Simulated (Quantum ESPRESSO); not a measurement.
```xyz
2
Lattice="3.839 0.000 0.000 0.000 3.839 0.000 0.000 0.000 3.839" Properties=species:S:1:pos:R:3 pbc="T T T" subject="TlBr (Pm-3m): zone-centre phonons" method="DFT LDA, scalar-relativistic, plane waves, PseudoDojo norm-conserving pseudopotentials" program="Quantum ESPRESSO 7.5" settings_of_one_run="cutoff 62 Ry, 6×6×6 k-mesh, fixed occupations, response threshold 1.00e-18, field response on, q point (0, 0, 0)" notes="Left out of this account: PBE with PseudoDojo NC, since it is gradient-corrected and no frozen-mode check or second program bears its response out; PBEsol with PseudoDojo NC, since it is gradient-corrected and no frozen-mode check or second program bears its response out. What is said of the levels holds for those shown. These are harmonic frequencies at zero temperature: anharmonic shifts and linewidths and thermal expansion are left out. Spin-orbit coupling is left out, which can matter for the heavy elements here." space_group_after_relaxation="Pm-3m" volume_per_atom="28.3 Å³" gap_on_the_k_mesh="1.37 eV" highest_optical_zone_centre_mode_no_lo_to_term="47.2 cm⁻¹" highest_mode_moved_by_the_lo_to_term="108.4 cm⁻¹" mean_high_frequency_dielectric_constant="7.76" largest_born_charge_in_size_third_of_the_trace="2.23 e" mean_static_dielectric_constant="41.0" imaginary_optical_modes_at_the_zone_centre_no_q_mesh_in_this_session="none"
Tl    0.000    0.000    0.000
Br    1.919    1.919    1.919
```

```xyz
2
Lattice="4.403 0.000 0.000 0.000 4.403 0.000 0.000 0.000 4.403" Properties=species:S:1:pos:R:3 pbc="T T T" subject="CsI (Pm-3m): zone-centre phonons" method="DFT LDA, scalar-relativistic, plane waves, PseudoDojo norm-conserving pseudopotentials" program="Quantum ESPRESSO 7.5" settings_of_one_run="cutoff 70 Ry, 4×4×4 k-mesh, fixed occupations, response threshold 1.00e-18, field response on, q point (0, 0, 0)" notes="The field response is not converged in its k mesh. ε∞, the Born charges and what follows from them are probably not converged in the k mesh. Left out of this account: PBE with PseudoDojo NC, since it is gradient-corrected and no frozen-mode check or second program bears its response out; PBEsol with PseudoDojo NC, since it is gradient-corrected and no frozen-mode check or second program bears its response out. What is said of the levels holds for those shown. These are harmonic frequencies at zero temperature: anharmonic shifts and linewidths and thermal expansion are left out. Spin-orbit coupling is left out, which can matter for the heavy elements here." space_group_after_relaxation="Pm-3m" volume_per_atom="42.7 Å³" gap_on_the_k_mesh="3.80 eV" highest_optical_zone_centre_mode_no_lo_to_term="67.8 cm⁻¹" highest_mode_moved_by_the_lo_to_term_probably_not_converged_in_the_k_mesh="94.2 cm⁻¹" mean_high_frequency_dielectric_constant_probably_not_converged_in_the_k_mesh="3.83" largest_born_charge_in_size_third_of_the_trace_probably_not_converged_in_the_k_mesh="1.40 e" mean_static_dielectric_constant_probably_not_converged_in_the_k_mesh="7.39" imaginary_optical_modes_at_the_zone_centre_no_q_mesh_in_this_session="none"
Cs    0.000    0.000    0.000
I     2.201    2.201    2.201
```

```xyz
2
Lattice="0.000 2.566 2.566 2.566 0.000 2.566 2.566 2.566 0.000" Properties=species:S:1:pos:R:3 pbc="T T T" subject="MgS (Niningerite): zone-centre phonons" method="DFT LDA, scalar-relativistic, plane waves, PseudoDojo norm-conserving pseudopotentials" program="Quantum ESPRESSO 7.5" settings_of_one_run="cutoff 84 Ry, 6×6×6 k-mesh, fixed occupations, response threshold 1.00e-18, field response on, q point (0, 0, 0)" notes="The field response is not converged in its k mesh. ε∞, the Born charges and what follows from them are probably not converged in the k mesh. Left out of this account: PBE with PseudoDojo NC, since it is gradient-corrected and no frozen-mode check or second program bears its response out; PBEsol with PseudoDojo NC, since it is gradient-corrected and no frozen-mode check or second program bears its response out. What is said of the levels holds for those shown. These are harmonic frequencies at zero temperature: anharmonic shifts and linewidths and thermal expansion are left out." space_group_after_relaxation="Fm-3m" volume_per_atom="16.9 Å³" gap_on_the_k_mesh="2.64 eV" highest_optical_zone_centre_mode_no_lo_to_term="251.0 cm⁻¹" highest_mode_moved_by_the_lo_to_term_probably_not_converged_in_the_k_mesh="402.0 cm⁻¹" mean_high_frequency_dielectric_constant_probably_not_converged_in_the_k_mesh="5.86" largest_born_charge_in_size_third_of_the_trace_probably_not_converged_in_the_k_mesh="2.38 e" mean_static_dielectric_constant_probably_not_converged_in_the_k_mesh="15.0" imaginary_optical_modes_at_the_zone_centre_no_q_mesh_in_this_session="none"
Mg    0.000    0.000    0.000
S     2.566    2.566    2.566
```

Wall times in the study that this comes from, which may hold more runs than are used here (LDA, 2 atoms), on shared hosts:

| program | run | formula | k-mesh | cutoff | hardware | runs | wall time |
| --- | --- | --- | --- | --- | --- | --- | --- |
| Quantum ESPRESSO's pw.x | SCF | MgS | 6×6×6 | 84 Ry | 4 MPI ranks of Intel Xeon at 2.50GHz (Skylake/Cascade Lake) | 2 | 12 to 26 s each |
| Quantum ESPRESSO's pw.x | cell relaxation | MgS | 6×6×6 | 101 Ry | 4 MPI ranks of Intel Xeon at 2.50GHz (Skylake/Cascade Lake) | 1 | 1.8 min |
| Quantum ESPRESSO's ph.x | phonons by linear response | MgS | 6×6×6 | 84 Ry | 4 MPI ranks of Intel Xeon at 2.50GHz (Skylake/Cascade Lake) | 1 | 3.3 min |
| Quantum ESPRESSO's dynmat.x | zone-centre modes, IR and Raman | MgS | 6×6×6 | 84 Ry | 1 thread of Intel Xeon at 2.50GHz (Skylake/Cascade Lake) | 2 | 0.89 to 0.96 s each |
| Quantum ESPRESSO's pw.x | SCF | CsI | 4×4×4 | 70 Ry | 4 MPI ranks of Intel Xeon at 2.50GHz (Skylake/Cascade Lake) | 2 | 12 to 20 s each |
| Quantum ESPRESSO's pw.x | cell relaxation | CsI | 4×4×4 | 84 Ry | 4 MPI ranks of Intel Xeon at 2.50GHz (Skylake/Cascade Lake) | 1 | 3 min |
| Quantum ESPRESSO's ph.x | phonons by linear response | CsI | 4×4×4 | 70 Ry | 4 MPI ranks of Intel Xeon at 2.50GHz (Skylake/Cascade Lake) | 1 | 3.1 min |
| Quantum ESPRESSO's dynmat.x | zone-centre modes, IR and Raman | CsI | 4×4×4 | 70 Ry | 1 thread of Intel Xeon at 2.50GHz (Skylake/Cascade Lake) | 2 | 0.73 to 0.85 s each |
| Quantum ESPRESSO's pw.x | SCF | TlBr | 4×4×4 | 62 Ry | 4 MPI ranks of Intel Xeon at 2.50GHz (Skylake/Cascade Lake) | 1 | 9 s |
| Quantum ESPRESSO's pw.x | cell relaxation | TlBr | 6×6×6 | 74 Ry | 4 MPI ranks of Intel Xeon at 2.50GHz (Skylake/Cascade Lake) | 1 | 3 min |
| Quantum ESPRESSO's pw.x | SCF | TlBr | 6×6×6 | 62 Ry | 4 MPI ranks of Intel Xeon at 2.50GHz (Skylake/Cascade Lake) | 1 | 16 s |
| Quantum ESPRESSO's ph.x | phonons by linear response | TlBr | 6×6×6 | 62 Ry | 4 MPI ranks of Intel Xeon at 2.50GHz (Skylake/Cascade Lake) | 1 | 3.3 min |
| Quantum ESPRESSO's dynmat.x | zone-centre modes, IR and Raman | TlBr | 6×6×6 | 62 Ry | 1 thread of Intel Xeon at 2.50GHz (Skylake/Cascade Lake) | 2 | 0.76 to 0.81 s each |

Each time is that of one step. Some steps read the files of earlier runs, which need not all be listed here.

[Host names and launcher messages were left out of these logs when they were recorded.]

[Logs are printed without paths, hosts, clocks, repeated set-up lines and the standing remarks that a program may print on its own settings, such as how far it seeks lower states.]

[Hosts, paths, dates, database ids (printed as entryN), source tags and the programs' standing remarks are cut or masked in the printed files.]
